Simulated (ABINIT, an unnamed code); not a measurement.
**A GW run on HCl (Imm2) in ABINIT, with inputs changed**

A base run on HCl (Imm2), then changed inputs.

Calculated with ABINIT 10.8.3; LDA and many-body steps on it, plane waves.

Report form: the programs' logs are mostly left out.

### 1. The structure

The structure is orthorhombic, space group Imm2 (No. 44). Conventional cell: a = 4.251 Å, b = 5.748 Å, c = 4.344 Å, α = 90.00°, β = 90.00°, γ = 90.00°. Nearest to H lie 1 Cl at 1.28 Å. Nearest to Cl lie 1 H at 1.28 Å. Farther neighbours and most contacts between anions are not listed.

The cell and positions are those that the Materials Project relaxed with its own functionals (PBE, PBE+U or r2SCAN), kept fixed.

### 2. Screening, 4×4×4 mesh, 68 bands, screening to 141.5 eV

This step: ABINIT 10.8.3; RPA screening on LDA, plane waves, norm-conserving pseudopotentials.

The RPA dielectric matrix is built and inverted for each q.

Input file run.abi:

```
acell 3*1.0 Angstrom
rprim 
  -2.125369000000 2.874181000000 2.171904000000
  2.125369000000 -2.874181000000 2.171904000000
  2.125369000000 2.874181000000 -2.171904000000
ntypat 2
znucl 1 17
natom 2
typat 1 2
xred 
  0.686524000000 0.686524000000 0.000000000000
  0.981476000000 0.981476000000 0.000000000000
pp_dirpath "pseudos"
pseudos "H.upf, Cl.upf"
ecut 31
ngkpt 4 4 4
nshiftk 1
shiftk 0 0 0
kptopt 1
chksymbreak 0
istwfk *1
occopt 1
irdwfk 1
optdriver 3
nband 68
ecuteps 5.2
inclvkb 2
awtr 1
symchi 1
indata_prefix "in"
outdata_prefix "out"
tmpdata_prefix "tmp"
```

On the command line:

```sh
> OMP_NUM_THREADS=1 mpirun -n 4 abinit run.abi > log
```

The job ended after 16 s (4 MPI ranks of Intel Xeon Platinum 8488C (Sapphire Rapids), shared host; peak memory 0.68 GiB).

This step gave:

```
ε∞ with local fields, on this mesh, along the program's q direction : 1.784
the same without local fields                                       : 2.117
plasma frequency                                                    : 14.42 eV
plane waves in the screening matrix                                 : 189
```

Local fields lower ε∞ by 16 %. On a Γ-centred mesh this coarse the value itself is usually too large, while a short band sum pulls it down.

### 3. Base

The self-energy is evaluated for the states that the input lists, and the levels follow from it, in one-shot runs by the linearised quasiparticle equation.

This step: G0W0 on LDA, plane waves, norm-conserving pseudopotentials.

run.abi: that of step 2 with these lines changed.

```diff
@@ -23,8 +23,15 @@
 irdwfk 1
-optdriver 3
+optdriver 4
 nband 68
+gwcalctyp 0
+ecutsigx 31
+symsigma 1
+nkptgw 1
+kptgw 
+  0.0000000000 0.0000000000 0.0000000000
+bdgw 
+  3 6
 ecuteps 5.2
-inclvkb 2
-awtr 1
-symchi 1
+irdscr 1
+ppmodel 1
 indata_prefix "in"
```

It took 3.9 s on 4 MPI ranks; peak memory 0.67 GiB; 15 s of CPU time.

Numbers from this step:

```yaml
g0w0_gap_on_the_points_computed: 9.111 eV
starting_gap_on_the_mesh: 4.804 eV
k_of_the_valence_top: 0, 0, 0
k_of_the_conduction_bottom: 0, 0, 0
z_at_the_valence_top: 0.823
z_at_the_conduction_bottom: 0.878
least_direct_g0w0_gap_on_the_computed_points: 9.111 eV
```

The gap on the mesh goes from 4.80 eV to 9.11 eV, a correction of +4.31 eV.

### 4. Unknown plasmon-pole model

run.abi: that of step 3 with these lines changed.

```diff
@@ -35,3 +35,3 @@
 irdscr 1
-ppmodel 1
+ppmodel 7
 indata_prefix "in"
```

The job ended after 1.7 s (4 MPI ranks; peak memory 0.13 GiB).

The run stopped with an error after 1.7 s.

The program's words: Wrong ppm%model: 7

The fault put into this input: unknown plasmon-pole model.

### 5. Side by side

Times are wall times on 4 MPI ranks of Intel Xeon Platinum 8488C (Sapphire Rapids), shared host, good to a factor of about two. A run's time includes the screening step that it read.

| run | mesh | bands | screening cutoff (eV) | DFT gap (eV) | gap on the mesh (eV) | direct (eV) | ε∞ used | time |
| --- | --- | --- | --- | --- | --- | --- | --- | --- |
| base | 4×4×4 | 68 | 141.5 | 4.804 | 9.111 | 9.111 | 1.78 | 20 s |

### 6. Outcome

```yaml
base: 9.111 eV
known_limits: not at the basis limit; coarse k mesh
```

**Reading.** Bands and cutoff are finite, so the gap is not at the basis limit. The miss can reach some tenths of an eV and take either sign; the mesh is an error of its own. In the G0W0 run levels were corrected at 1 k point alone, so a gap called «on the mesh» is the least over those, and an edge elsewhere would be missed. The 4×4×4 mesh is coarse for this cell, which bears on the long-range parts of exchange and screening.

[Paths, hosts, dates, memory and timing lines, banners, echoed tables and standing remarks are left out of the program output.]

[Logs are printed without paths, hosts, clocks, repeated set-up lines and the standing remarks that a program may print on its own settings, such as how far it seeks lower states.]

[Runs of the session that timed out or met a known fault of the program may be left out.]

[Hosts, paths, dates, database ids (printed as entryN), source tags and the programs' standing remarks are cut or masked in the printed files.]

[G0W0 gaps are taken among the corrected bands and points alone; a level outside them can change the order at an edge.]

[Where the unnamed code stands beside ABINIT at settings called matched, ABINIT's density can come from a denser mesh and the files from another edition; pairs whose starting gaps differed by over 0.03 eV were left out, so agreement reads better than it is.]
